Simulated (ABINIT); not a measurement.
Planning a run of ABINIT 10.8.3 on PbI2 (P-3m1). The input:

```
acell 3*1.0 Angstrom
rprim 
  4.554999999978 0.000000000005 0.000000000000
  -2.277499999993 3.944745714217 0.000000000000
  0.000000000000 0.000000000000 6.977000000000
ntypat 2
znucl 82 53
natom 3
typat 1 2 2
xred 
  0.000000000000 0.000000000000 0.000000000000
  0.333333333333 0.666666666667 0.265000000000
  0.666666666667 0.333333333333 0.735000000000
pp_dirpath "pseudos"
pseudos "Pb.upf, I.upf"
ecut 34
ngkpt 3 3 2
nshiftk 1
shiftk 0 0 0
kptopt 1
chksymbreak 0
iscf -2
irdden 1
istwfk *1
nband 925
nbdbuf 84
tolwfr 1e-09
nstep 60
prtvol 0
indata_prefix "in"
outdata_prefix "out"
tmpdata_prefix "tmp"
```

```sh
OMP_NUM_THREADS=1 mpirun -n 8 abinit run.abi > log
```

**Question.** How long will it take on 8 MPI ranks of AMD EPYC 7R43, shared host, and how much memory?

It took 22 min; on shared hardware allow 11 min to 44 min. Peak host memory was 1.7 GiB.

[Paths, hosts, dates, memory and timing lines, banners, echoed tables and standing remarks are left out of the program output.]

[Logs are printed without paths, hosts, clocks, repeated set-up lines and the standing remarks that a program may print on its own settings, such as how far it seeks lower states.]

[Runs of the session that timed out or met a known fault of the program may be left out.]

[Hosts, paths, dates, database ids (printed as entryN), source tags and the programs' standing remarks are cut or masked in the printed files.]

[G0W0 gaps are taken among the corrected bands and points alone; a level outside them can change the order at an edge.]

[Where the unnamed code stands beside ABINIT at settings called matched, ABINIT's density can come from a denser mesh and the files from another edition; pairs whose starting gaps differed by over 0.03 eV were left out, so agreement reads better than it is.]
